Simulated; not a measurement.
# FeS2 (Marcasite): a many-body input that goes wrong, and its mend

Aim: the G0W0 gap of FeS2 (Marcasite). The first input has a fault.

Main program and level: unnamed code; G0W0 on PBE, plane waves, PAW.

The database entry behind the starting cell differs from later determinations by our own check (an axis about 0.6 % short against later determinations), so it need not match the best structure at ambient conditions.

In doubt: one-shot GW on d or f shells is unsure, so the values of those runs are not to be relied on.

### 1. Starting point

The structure is orthorhombic, space group Pnnm (No. 58). Conventional cell: a = 4.440 Å, b = 5.390 Å, c = 3.370 Å, α = 90.00°, β = 90.00°, γ = 90.00°. Nearest to Fe lie 6 S at 2.21 to 2.24 Å. Nearest to S lie 3 Fe at 2.21 to 2.24 Å and 1 S at 2.25 Å. Farther neighbours and most contacts between anions are not listed.

Coordinates:

```cif
data_structure
_symmetry_space_group_name_H-M 'P 1'
_symmetry_Int_Tables_number 1
_cell_length_a 4.4400
_cell_length_b 5.3900
_cell_length_c 3.3700
_cell_angle_alpha 90.000
_cell_angle_beta 90.000
_cell_angle_gamma 90.000
_cell_volume 80.65
loop_
_atom_site_label
_atom_site_type_symbol
_atom_site_fract_x
_atom_site_fract_y
_atom_site_fract_z
_atom_site_occupancy
Fe1 Fe 0.00000 0.00000 0.00000 1
Fe2 Fe 0.50000 0.50000 0.50000 1
S3 S 0.20300 0.37500 0.00000 1
S4 S 0.29700 0.87500 0.50000 1
S5 S 0.79700 0.62500 0.00000 1
S6 S 0.70300 0.12500 0.50000 1
```

The cell and positions come from the Crystallography Open Database and are kept as given unless a step says otherwise. The default PAW set here is soft_2. Its files were made with PBE.

### 2. First try

input.yaml

```yaml
crystal:
  lattice:
    - [4.44, 0.0, 0.0]
    - [0.0, 5.39, 0.0]
    - [0.0, 0.0, 3.37]
  atoms:
    - { symbol: Fe, position: [0.0, 0.0, 0.0] }
    - { symbol: Fe, position: [0.5, 0.5, 0.5] }
    - { symbol: S, position: [0.203, 0.375, 0.0] }
    - { symbol: S, position: [0.297, 0.875, 0.5] }
    - { symbol: S, position: [0.797, 0.625, 0.0] }
    - { symbol: S, position: [0.703, 0.125, 0.5] }
kpoints:
  mp_grid: { grid: [4, 2, 4] }
hamiltonian:
  xc: pbe
scf:
  occupations: { method: fixed }
  max_iter: 3
gw:
  n_empty_bands: 85
  ecut_chi: 60
  qp_bands: [v2, c2]
  qp_kpoints: band_edges
  screening: { model: contour_deformation }
```

Run with:

```
$ dft run input.yaml --threads 3 --pin off --max-ram 92160MiB --backend cuda --events-out ev --progress --plain --runs-dir out --devices 1 --max-vram 13GiB  # rebuilt from the run's record
```

Numbers of over 12 decimals in the logs are rounded to 6 here.

What it wrote:

```text
GPUs: using 1 of 1 available (devices: 1).
Engine: dft, x86_64-unknown-linux-gnu
Pseudopotentials: kind: paw
Pseudopotential: Fe, paw, valence charge 16, recommended cutoff 420 eV (normal), Fe.paw
Pseudopotential: S, paw, valence charge 6, recommended cutoff 420 eV (normal), S.paw
Functional definition: PBE
  parameter kappa = 0.804
  parameter beta = 0.066725
  exchange = pbe_x(kappa = kappa, mu = beta*pi^2/3)
  correlation = pbe_c(beta = beta)
device memory: the entry about to start is reckoned to put 1.3 GiB on a device that reports 49.1 GiB free (of which the cap on the GPU budget leaves the run 13.0 GiB)
GPU FFT provider: cuFFT
GPU libraries: cuBLAS 13.8.2, cuFFT 12.4.0, cuSOLVER 12.3.4
Crystal: 6 atoms, lattice volume = 80.649 Å³
Basis set: ecut = 420 eV, 1587 PW (Γ)
Bands: 34, of which v1, the nominal top of the filled ones, is band 28 counted from 1 (27 counted from 0)
Symmetry: 8 space group operations
Space group: Pnnm (ITA 58), of the structure as read, at distance tolerance 4.3e-5 Å
k-points: 18 of 32
Non-local potential: Fe, projectors of the file, l = 0: 3, l = 1: 2, l = 2: 3, l = 3: 1
Non-local potential: S, projectors of the file, l = 0: 2, l = 1: 2, l = 2: 2
PAW form: soft (Blöchl's): semilocal exchange-correlation on the pseudo side does not see the compensation charge
PAW one-centre angular grid: Fe, 590 points (default); XC on 64 Gauss nodes
PAW one-centre angular grid: S, 110 points (default); XC on 64 Gauss nodes
Initial density: superposition of atomic densities (neutral atoms: chi_scale 0, normalization atom), corrected by the library's trained network
Initial wavefunctions: pseudopotential atomic-orbital guess
GPU buffer pool allocated for 28800 grid points (all kernels)
GPU transforms: local potential and band sums: pruned to the plane-wave sphere, on 30×40×24
Functional: x = pbe(κ = 0.804, μ = 0.219515), c = pbe(β = 0.066725)
SCF iter   1: F=—  HF=-12572.401615 eV  |F-HF|=—  |Δ(HF+E_count)|=         —  Δρ=6.71e-3  dr2=1.05e-2  ethr=1.77e-3  ⟨swp⟩=7.7  Hψ=5886  notcnv=0
preconditioner: auto → Resta (q_TF=auto, 2.567 Å⁻¹)  ε∞=13.2  [insulator: Δε(μ)=0.919 eV  Ē_g=7.495 eV  n_scr=20 (ndim 8)  ℏωp=26.2 eV  f_vac=0.000  ε∞_Penn≈13.2]
SCF iter   2: F=—  HF=-12572.397338 eV  |F-HF|=—  |Δ(HF+E_count)|=   4.28e-3  Δρ=3.48e-3  dr2=3.38e-3  ethr=1.87e-5  ⟨swp⟩=4.0  Hψ=3330  notcnv=0
SCF iter   3: F=—  HF=-12572.399001 eV  |F-HF|=—  |Δ(HF+E_count)|=   1.66e-3  Δρ=4.94e-3  dr2=1.78e-2  ethr=6.04e-6  ⟨swp⟩=4.2  Hψ=3647  notcnv=0  recentre
Error: did not converge after 3 iterations: dr2 = 1.78e-2 (threshold 1.00e-7), under the density mixer `msr1`, which `scf.mixing.algorithm: auto` chose by the deck's other keys (type `scf.mixing.algorithm: msr1` to keep it); at k-index 5, counted from 0 in this SCF's own list of k-points, the highest band that the last eigensolve's fill by count filled, 12.284651 eV, and the lowest that it left empty, 13.535020 eV, l [...]
```

Elapsed: 4 s, on 1 × NVIDIA H100 80GB HBM3 (shared by 6 runs) with 3 threads of AMD EPYC 7R13 (Zen 3), shared host; peak memory 0.91 GiB.

**Diagnosis.**

The run stopped without converging, so none of its numbers is a property of the system.

The program's message: “Error: did not converge after 3 iterations: dr2 = 1.78e-2 (threshold 1.00e-7), under the density mixer `msr1`, which `scf.mixing.algorithm: auto` chose by the deck's other keys (type `scf.mixing.algor …”

The fault: too few SCF iterations. The ground state must converge before anything is built on it.

### 3. A better input

G0W0 replaces the xc potential by the self-energy, built once from these orbitals. Only a window of levels is corrected, while the sums run over the empty bands that the input names.

input.yaml: that of step 2 with these lines changed.

```diff
@@ -18,6 +18,5 @@
   occupations: { method: fixed }
-  max_iter: 3
 gw:
-  n_empty_bands: 85
-  ecut_chi: 60
+  n_empty_bands: 296
+  ecut_chi: 138
   qp_bands: [v2, c2]
```

What it wrote:

```text
GPUs: using 1 of 1 available (devices: 1).
[...]
GPU FFT provider: cuFFT
GPU libraries: cuBLAS 13.8.2, cuFFT 12.4.0, cuSOLVER 12.3.4
Crystal: 6 atoms, lattice volume = 80.649 Å³
Basis set: ecut = 420 eV, 1587 PW (Γ)
Bands: 34, of which v1, the nominal top of the filled ones, is band 28 counted from 1 (27 counted from 0)
[... 1 set-up line as in the run before ...]
[...]
k-points: 18 of 32
[...]
GPU buffer pool allocated for 28800 grid points (all kernels)
[...]
SCF iter   1: F=—  HF=-12572.401510 eV  |F-HF|=—  |Δ(HF+E_count)|=         —  Δρ=6.71e-3  dr2=1.07e-2  ethr=1.77e-3  ⟨swp⟩=4.8  Hψ=2165  notcnv=0  defer=62
[...]
SCF iter   8: F=-12572.397168 eV  HF=-12572.397168 eV  |F-HF|=2.88e-8  |Δ(HF+E_count)|=   4.40e-9  Δρ=6.63e-6  dr2=3.24e-8  ethr=1.79e-10  ⟨swp⟩=7.7  Hψ=1979  notcnv=0
SCF 1 converged in 8 iterations: F = -12572.397168 eV  dr2 = 3.24e-8
[...]
0    27     11.9314   -33.6438     5.0388   -29.2794  0.6386    12.5908    12.6057  root
     0    28     12.1925   -30.7618     2.9561   -28.4464  0.6621    12.8242    12.8332  root
     0    29     13.8608   -11.8365    -3.7831   -15.7125  0.7524    13.9537    13.9536  root
     0    30     14.1299   -25.5234    -3.8774   -30.2421  0.6708    14.9915    14.9712  root
     1    27     12.5242   -33.4089     5.1194   -28.8722  0.6565    13.0982    13.1069  root
     1    28     12.6448   -33.3677     5.4696   -28.4285  0.6603    13.1678    13.1752  root
     1    29     14.2901   -23.9284    -4.3881   -29.0975  0.6733    15.0903    15.0711  root
     1    30     14.3131   -20.0613    -2.9186   -23.5018  0.7041    14.8409    14.8349  root
[...]
17    27     12.3455   -36.2053     6.6972   -30.1666  0.6342    12.9891    13.0039  root
    17    28     12.3455   -36.2053     6.6972   -30.1666  0.6342    12.9891    13.0039  root
    17    29     14.2780   -15.4050    -3.6805   -19.4227  0.7269    14.6176    14.6152  root
    17    30     14.2780   -15.4050    -3.6805   -19.4227  0.7269    14.6176    14.6152  root
[key lines of the parts left out:]
SCF converged after 8 iterations
Free energy (F): -12572.397168 eV
Fermi energy:    12.675366 eV
```

Elapsed: 25 s, on 1 × NVIDIA H100 80GB HBM3 (shared by 6 runs) with 3 threads; peak memory 1.5 GiB; 50 s of CPU time.

Numbers from this step:

```yaml
bands_summed: 324
rpa_eps_infinity_on_this_mesh_eigenvalues: 18.15, 20.25, 20.78
plane_waves_in_the_screening_matrix: 297
q_points_in_the_mesh: 32
g0w0_gap_on_the_mesh: 0.7490 eV
k_of_the_valence_top: 0.25, 0, 0.25
k_of_the_conduction_bottom: 0, 0, 0
starting_gap_on_the_mesh: 0.8994 eV
z_at_the_valence_top: 0.6638
z_at_the_conduction_bottom: 0.7524
least_direct_g0w0_gap_on_the_computed_points: 1.120 eV
```

The gap on the mesh goes from 0.90 eV to 0.75 eV, a correction of −0.15 eV, though a band edge has moved to another state.

### 4. What came out

```json
{
 "first try": "not converged after 4 s",
 "better run": "G0W0 gap on the mesh 0.75 eV (4×2×4 mesh, 296 empty bands, screening to 138 eV)"
}
```

What this shows: The second run differs in: empty bands, screening cutoff (eV) and iteration cap. Bands and cutoff are finite, so the gap is not at the basis limit. The miss can reach some tenths of an eV and take either sign; the mesh is an error of its own. The 4×2×4 mesh is coarse for this cell (its supercell is 11 Å along the shortest edge). The RPA ε∞ on it, from the PBE start, is 18.15, 20.25 and 20.78; such meshes misread the long-range screening, most where the gap is narrow. The runs have no spin polarisation. For a closed low-spin shell that is the natural state; where a d or f shell is open it is a constraint, and the gap is then not the crystal's own. With d states at the gap, one-shot GW leans hard on its start.

[Paths, hosts, dates, memory and timing lines, banners, echoed tables and standing remarks are left out of the program output.]

[Logs are printed without paths, hosts, clocks, repeated set-up lines and the standing remarks that a program may print on its own settings, such as how far it seeks lower states.]

[Runs of the session that timed out or met a known fault of the program may be left out.]

[Cells called generated may have been cut or substituted from an entry of the Crystallography Open Database or the Materials Project.]

[Hosts, paths, dates, database ids (printed as entryN), source tags and the programs' standing remarks are cut or masked in the printed files.]
